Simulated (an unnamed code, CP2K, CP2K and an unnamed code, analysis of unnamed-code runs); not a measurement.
# V_Li in LiBr (Fm-3m): how far do the levels depend on the basis, the k-points and the program? (CP2K and the unnamed code)

We place the charge-transition levels of V_Li in LiBr (Fm-3m) with atom-centred orbitals, then repeat the energies at other levels of method to see what holds. Model: a cell of 64 host atoms with 1 Li taken out.

Method: CP2K Gaussian and plane waves DFT, PBEsol, SR-DZVP basis, GTH potentials; charged supercells in a uniform background, point-charge correction with alignment at far sites, in CP2K and the unnamed code.

### 1. The starting structure

The cell holds 63 atoms: 31 Li and 32 Br. Its edges and angles: a = 10.824 Å, b = 10.824 Å, c = 10.824 Å, α = 90.0°, β = 90.0°, γ = 90.0°. It derives from LiBr (space group Fm-3m). Nearest the centre at fractional (0.500, 0.500, 0.500): Br61 at 2.70 Å, Br60 at 2.70 Å, Br31 at 2.71 Å, Br62 at 2.71 Å, Br53 at 2.71 Å, Br46 at 2.71 Å, Li59 at 3.82 Å, Li27 at 3.82 Å.

Structure file:

```xyz
63
Lattice="10.8239 0.0000 0.0000 0.0000 10.8239 0.0000 0.0000 0.0000 10.8239" Properties=species:S:1:pos:R:3 pbc="T T T"
Li   -0.0154   -0.0084    0.0091
Li   -0.0010    2.7098    2.7008
Li    2.7009   -0.0013    2.7104
Li    2.7047    2.7015    0.0104
Br   -0.0052    0.0013    2.7110
Br    0.0001    2.6983    0.0036
Br    2.7052   -0.0021    0.0048
Br    2.7008    2.7071    2.7113
Li   -0.0055   -0.0005    5.4262
Li   -0.0002    2.7011    8.1141
Li    2.7084    0.0090    8.1331
Li    2.6999    2.7153    5.4246
Br    0.0025   -0.0042    8.1257
Br   -0.0007    2.7080    5.4155
Br    2.6995    0.0040    5.4186
Br    2.7052    2.7128    8.1247
Li    0.0055    5.3969   -0.0020
Li   -0.0115    8.1146    2.6939
Li    2.7067    5.4147    2.6950
Li    2.7072    8.1168   -0.0035
Br   -0.0040    5.4100    2.7057
Br    0.0038    8.1081   -0.0030
Br    2.7072    5.4111   -0.0068
Br    2.7080    8.1196    2.6999
Li    0.0066    5.4150    5.4111
Li    0.0070    8.1087    8.1138
Li    2.7176    5.4165    8.1083
Li    2.7127    8.1315    5.4103
Br    0.0070    5.4062    8.1168
Br    0.0064    8.1189    5.4090
Br    2.7118    5.4165    5.4076
Br    2.7088    8.1259    8.1131
Li    5.4062    0.0109    0.0016
Li    5.4037    2.7082    2.7092
Li    8.1235   -0.0084    2.7213
Li    8.1154    2.6963    0.0038
Br    5.4089    0.0041    2.7123
Br    5.4062    2.7129    0.0047
Br    8.1169   -0.0063    0.0014
Br    8.1123    2.6997    2.7072
Li    5.4017   -0.0016    5.4097
Li    5.4088    2.7215    8.1171
Li    8.1158   -0.0007    8.1243
Li    8.1097    2.6936    5.4060
Br    5.4144    0.0107    8.1226
Br    5.4066    2.7046    5.4124
Br    8.1114   -0.0075    5.4137
Br    8.1143    2.7038    8.1188
Li    5.4141    5.4232   -0.0018
Li    5.4112    8.1329    2.7062
Li    8.1161    5.4007    2.7065
Li    8.1209    8.1032   -0.0121
Br    5.4108    5.4159    2.6996
Br    5.4148    8.1283   -0.0034
Br    8.1213    5.4062   -0.0033
Br    8.1166    8.1115    2.7029
Li    5.4198    8.1322    8.1151
Li    8.1286    5.4151    8.1131
Li    8.1265    8.1039    5.4046
Br    5.4207    5.4207    8.1120
Br    5.4151    8.1184    5.4078
Br    8.1244    5.4078    5.4094
Br    8.1208    8.1141    8.1112
```

Screening for the image-charge correction: ε∞ = 3.56, ε0 = 12.63, computed on the host (DFPT, PBEsol (unnamed code)).

The cell's shortest repeat is 10.8 Å.

The lattice comes from a plane-wave relaxation (unnamed code, PBEsol).

### 2. Is the host at rest in this supercell?

The defect-free supercell is relaxed from atoms displaced by 0.05 Å at random. If the crystal tilts or distorts on its own, that energy would otherwise be counted to the defect.

The input, cell.inp:

```
&GLOBAL
  PROJECT cell
  RUN_TYPE GEO_OPT
  PRINT_LEVEL LOW
&END GLOBAL
&FORCE_EVAL
  METHOD QS
  &DFT
    BASIS_SET_FILE_NAME BASIS_MOLOPT
    POTENTIAL_FILE_NAME GTH_POTENTIALS
    &MGRID
      CUTOFF 500
      REL_CUTOFF 45
      NGRIDS 5
    &END MGRID
    &QS
      METHOD GPW
      EPS_DEFAULT 1.0E-10
      EXTRAPOLATION USE_PREV_P
    &END QS
    &SCF
      SCF_GUESS ATOMIC
      EPS_SCF 1.0E-5
      MAX_SCF 150
      ADDED_MOS 16
      CHOLESKY OFF
      EPS_EIGVAL 1.0E-7
      &DIAGONALIZATION ON
        ALGORITHM STANDARD
      &END DIAGONALIZATION
      &MIXING ON
        METHOD BROYDEN_MIXING
        ALPHA 0.4
        BETA 1.5
        NBUFFER 8
      &END MIXING
      &SMEAR ON
        METHOD FERMI_DIRAC
        ELECTRONIC_TEMPERATURE [K] 116.045
      &END SMEAR
    &END SCF
    &XC
      &XC_FUNCTIONAL
        &GGA_X_PBE_SOL
        &END GGA_X_PBE_SOL
        &GGA_C_PBE_SOL
        &END GGA_C_PBE_SOL
      &END XC_FUNCTIONAL
    &END XC
    &PRINT
      &KPOINTS ON
      &END KPOINTS
      &MULLIKEN ON
        &EACH
          QS_SCF 0
          GEO_OPT 0
          CELL_OPT 0
          MD 0
        &END EACH
        ADD_LAST NUMERIC
      &END MULLIKEN
      &MO ON
        ENERGIES T
        OCCUPATION_NUMBERS T
        &EACH
          QS_SCF 0
          GEO_OPT 0
          CELL_OPT 0
          MD 0
        &END EACH
        ADD_LAST NUMERIC
      &END MO
    &END PRINT
  &END DFT
  &SUBSYS
    &CELL
      A 10.8239387308 0.0000000000 0.0000000000
      B 0.0000000000 10.8239387308 0.0000000000
      C 0.0000000000 0.0000000000 10.8239387308
      PERIODIC XYZ
    &END CELL
    &COORD
      Li  -0.0462822278 -0.0164115569 0.0094136173
      Li  0.0284970537 2.7446294983 2.6920384950
      Li  2.6793049232 -0.0382801521 2.6880174796
      Li  2.7325918301 2.6715849373 0.0246721953
[... 54 atom lines left out ...]
      Li  8.1471856794 5.3717852395 8.1234991142
      Li  8.1643822815 8.1058297074 5.3979187600
      Br  5.4241823475 5.4307288775 8.1626633735
      Br  5.4306435707 8.1473300350 5.4478626162
      Br  8.0934106891 5.3714809794 5.4280415192
      Br  8.1673763937 8.1254532378 8.1168613837
    &END COORD
    &KIND Li
      BASIS_SET DZVP-MOLOPT-SR-GTH-q3
      POTENTIAL GTH-PBE-q3
    &END KIND
    &KIND Br
      BASIS_SET DZVP-MOLOPT-SR-GTH-q7
      POTENTIAL GTH-PBE-q7
    &END KIND
    &PRINT
      &ATOMIC_COORDINATES ON
      &END ATOMIC_COORDINATES
      &CELL ON
      &END CELL
    &END PRINT
  &END SUBSYS
  &PRINT
    &FORCES ON
    &END FORCES
  &END PRINT
&END FORCE_EVAL
&MOTION
  &GEO_OPT
    OPTIMIZER BFGS
    MAX_ITER 80
    MAX_FORCE [eV*angstrom^-1] 0.02
    RMS_FORCE [eV*angstrom^-1] 0.02
    MAX_DR 5.0E-2
    RMS_DR 3.0E-2
  &END GEO_OPT
  &PRINT
    &TRAJECTORY ON
    &END TRAJECTORY
    &CELL ON
    &END CELL
    &FORCES ON
    &END FORCES
    &RESTART OFF
    &END RESTART
    &RESTART_HISTORY OFF
    &END RESTART_HISTORY
  &END PRINT
&END MOTION
```

On the command line:

```
OMP_NUM_THREADS=1 mpirun -n 4 cp2k.psmp -i cell.inp -o cell.out
```

Numbers of over 12 decimals in the logs are rounded to 6 here.

The program printed:

```text
CP2K| version string:                                       CP2K version 2026.2
 CP2K| Input file name                                                  cell.inp

[...]
GLOBAL| Basis set file name                                        BASIS_MOLOPT
 GLOBAL| Potential file name                                      GTH_POTENTIALS
[...]
GLOBAL| Project name                                                       cell
 GLOBAL| Run type                                                        GEO_OPT
[...]
GLOBAL| Total number of message passing processes                             4
 GLOBAL| Number of threads for this process                                    1
[...]
CELL| Volume [angstrom^3]:                                          1268.107222
 CELL| Vector a [angstrom]:      10.824     0.000     0.000   |a| =    10.823939
 CELL| Vector b [angstrom]:       0.000    10.824     0.000   |b| =    10.823939
 CELL| Vector c [angstrom]:       0.000     0.000    10.824   |c| =    10.823939
[...]
MO|    175               0.315442               8.583616               0.000000
 MO|    176               0.315470               8.584376               0.000000
 MO| Sum:                                                             320.000000
 MO| E(Fermi):            0.207208 a.u.          5.638414 eV
 MO| Band gap:            0.179582 a.u.          4.886686 eV

 !-----------------------------------------------------------------------------!
                     Mulliken Population Analysis

 #  Atom  Element  Kind  Atomic population                           Net charge
       1     Li       1          2.470608                              0.529392
       2     Li       1          2.470980                              0.529020
       3     Li       1          2.470133                              0.529867
[...]
63     Br       2          7.529348                             -0.529348
      64     Br       2          7.529390                             -0.529390
 # Total charge                            320.000000                 -0.000000

 !-----------------------------------------------------------------------------!

 ENERGY| Total FORCE_EVAL ( QS ) energy [hartree]           -669.041822
[key lines of the parts left out:]
Fermi energy:                                                 0.207208
Total energy (extrapolated to T->0):                       -669.041822
```

The job ended after 2.6 min (4 MPI ranks of Arm Neoverse V1, shared host; peak memory 3.5 GiB).

After 5 steps the atoms stand at most 0.02 Å from their symmetric sites, so the symmetric structure holds.

### 3. Band edges

Levels are counted from the valence top, which comes from the defect-free supercell, zone centre alone; the energy of the host comes from the defect-free supercell at the defects' own k-points, so that the host's part of the sampling error cancels.

The input, cell.inp:

```
&GLOBAL
  PROJECT cell
  RUN_TYPE ENERGY_FORCE
  PRINT_LEVEL LOW
&END GLOBAL
&FORCE_EVAL
  METHOD QS
  &DFT
    BASIS_SET_FILE_NAME BASIS_MOLOPT
    POTENTIAL_FILE_NAME GTH_POTENTIALS
    &MGRID
      CUTOFF 500
      REL_CUTOFF 45
      NGRIDS 5
    &END MGRID
    &QS
      METHOD GPW
      EPS_DEFAULT 1.0E-10
    &END QS
    &SCF
      SCF_GUESS ATOMIC
      EPS_SCF 1.0E-6
      MAX_SCF 150
      ADDED_MOS 16
      CHOLESKY OFF
      EPS_EIGVAL 1.0E-7
      &DIAGONALIZATION ON
        ALGORITHM STANDARD
      &END DIAGONALIZATION
      &MIXING ON
        METHOD BROYDEN_MIXING
        ALPHA 0.4
        BETA 1.5
        NBUFFER 8
      &END MIXING
      &SMEAR ON
        METHOD FERMI_DIRAC
        ELECTRONIC_TEMPERATURE [K] 116.045
      &END SMEAR
    &END SCF
    &XC
      &XC_FUNCTIONAL
        &GGA_X_PBE_SOL
        &END GGA_X_PBE_SOL
        &GGA_C_PBE_SOL
        &END GGA_C_PBE_SOL
      &END XC_FUNCTIONAL
    &END XC
    &PRINT
      &KPOINTS ON
      &END KPOINTS
      &MULLIKEN ON
        &EACH
          QS_SCF 0
          GEO_OPT 0
          CELL_OPT 0
          MD 0
        &END EACH
        ADD_LAST NUMERIC
      &END MULLIKEN
      &MO ON
        ENERGIES T
        OCCUPATION_NUMBERS T
        &EACH
          QS_SCF 0
          GEO_OPT 0
          CELL_OPT 0
          MD 0
        &END EACH
        ADD_LAST NUMERIC
      &END MO
      &E_DENSITY_CUBE ON
        STRIDE 2 2 2
        &EACH
          QS_SCF 0
          GEO_OPT 0
          CELL_OPT 0
          MD 0
        &END EACH
        ADD_LAST NUMERIC
      &END E_DENSITY_CUBE
      &V_HARTREE_CUBE ON
        STRIDE 2 2 2
        &EACH
          QS_SCF 0
          GEO_OPT 0
          CELL_OPT 0
          MD 0
        &END EACH
        ADD_LAST NUMERIC
      &END V_HARTREE_CUBE
    &END PRINT
  &END DFT
  &SUBSYS
    &CELL
      A 10.8239387308 0.0000000000 0.0000000000
      B 0.0000000000 10.8239387308 0.0000000000
      C 0.0000000000 0.0000000000 10.8239387308
      PERIODIC XYZ
    &END CELL
    &COORD
      Li  -0.0153791634 -0.0084214291 0.0091273834
      Li  -0.0009841634 2.7097905709 2.7007713834
      Li  2.7008528366 -0.0012594291 2.7103873834
      Li  2.7046988366 2.7015045709 0.0104083834
[... 54 atom lines left out ...]
      Li  8.1286358366 5.4150855709 8.1130703834
      Li  8.1264848366 8.1038685709 5.4046213834
      Br  5.4207438366 5.4206745709 8.1120343834
      Br  5.4151398366 8.1184305709 5.4078033834
      Br  8.1243938366 5.4078195709 5.4093953834
      Br  8.1207618366 8.1140825709 8.1111753834
    &END COORD
    &KIND Li
      BASIS_SET DZVP-MOLOPT-SR-GTH-q3
      POTENTIAL GTH-PBE-q3
    &END KIND
    &KIND Br
      BASIS_SET DZVP-MOLOPT-SR-GTH-q7
      POTENTIAL GTH-PBE-q7
    &END KIND
    &PRINT
      &ATOMIC_COORDINATES ON
      &END ATOMIC_COORDINATES
      &CELL ON
      &END CELL
    &END PRINT
  &END SUBSYS
  &PRINT
    &FORCES ON
    &END FORCES
  &END PRINT
&END FORCE_EVAL
```

On the command line:

```
OMP_NUM_THREADS=1 cp2k.psmp -i cell.inp -o cell.out
```

The program printed:

```text
CP2K| version string:                                       CP2K version 2026.2
 CP2K| Input file name                                                  cell.inp

[...]
GLOBAL| Basis set file name                                        BASIS_MOLOPT
 GLOBAL| Potential file name                                      GTH_POTENTIALS
[...]
GLOBAL| Project name                                                       cell
 GLOBAL| Run type                                                   ENERGY_FORCE
[...]
GLOBAL| Total number of message passing processes                             1
 GLOBAL| Number of threads for this process                                    1
[...]
CELL| Volume [angstrom^3]:                                          1268.107222
 CELL| Vector a [angstrom]:      10.824     0.000     0.000   |a| =    10.823939
 CELL| Vector b [angstrom]:       0.000    10.824     0.000   |b| =    10.823939
 CELL| Vector c [angstrom]:       0.000     0.000    10.824   |c| =    10.823939
[...]
2     Li       1          2.470980                              0.529020
       3     Li       1          2.470143                              0.529857
[...]
63     Br       2          7.529363                             -0.529363
      64     Br       2          7.529389                             -0.529389
 # Total charge                            320.000000                 -0.000000

 !-----------------------------------------------------------------------------!

 ENERGY| Total FORCE_EVAL ( QS ) energy [hartree]           -669.041827

 FORCES| Atomic forces [hartree/bohr]
 FORCES|   Atom     x               y               z               |f|
 FORCES|      1  3.19103741E-04  2.01431624E-05 -9.48502786E-05   3.33510900E-04
 FORCES|      2 -5.86755968E-05 -1.33071943E-04  2.35139382E-04   2.76480553E-04
 FORCES|      3  1.24787750E-05  5.46843501E-05  5.35945446E-05   7.75788192E-05
[...]
FORCES|     63 -2.14067951E-04 -7.12062224E-05 -8.80658915E-06   2.25771942E-04
 FORCES|     64  1.32415939E-04  1.56494156E-04  1.17512472E-04   2.36291309E-04
 FORCES| Sum     3.18243248E-05  1.97097054E-05 -1.68207636E-05
 FORCES| Total atomic force                                       4.10389842E-05
[key lines of the parts left out:]
Fermi energy:                                                 0.207208
Total energy (extrapolated to T->0):                       -669.041811
```

Run time: 2.8 min. Hardware: 1 thread; peak memory 2.4 GiB.

The gap at this level is 4.89 eV.

Test of the sampling: at the zone centre alone the host's energy lies 12 meV an atom above its value on a shifted 2×2×2 mesh, both taken in plane waves, close enough for the relaxations, while formation energies at this sampling may be off by a tenth of an eV or more.

(Part 1 of 4 ends here.)

[Logs are printed without paths, hosts, clocks, repeated set-up lines and the standing remarks that a program may print on its own settings, such as how far it seeks lower states.]

[Hosts, paths, dates, database ids (printed as entryN), source tags and the programs' standing remarks are cut or masked in the printed files.]

[For some hosts the program warned that the k-mesh of the response run may be too coarse for force constants and the static dielectric constant; such warnings are not shown here.]

[Charge tables in the logs are Mulliken or Hirshfeld populations, whose sizes and signs can differ; where basis functions stand at a vacancy, SIESTA counts their charge against the missing atom's valence.]

[In relaxation paths of CP2K, step 0 can be the structure after the first move, since the trajectory file begins there, and the last row can be the final structure solved once more.]
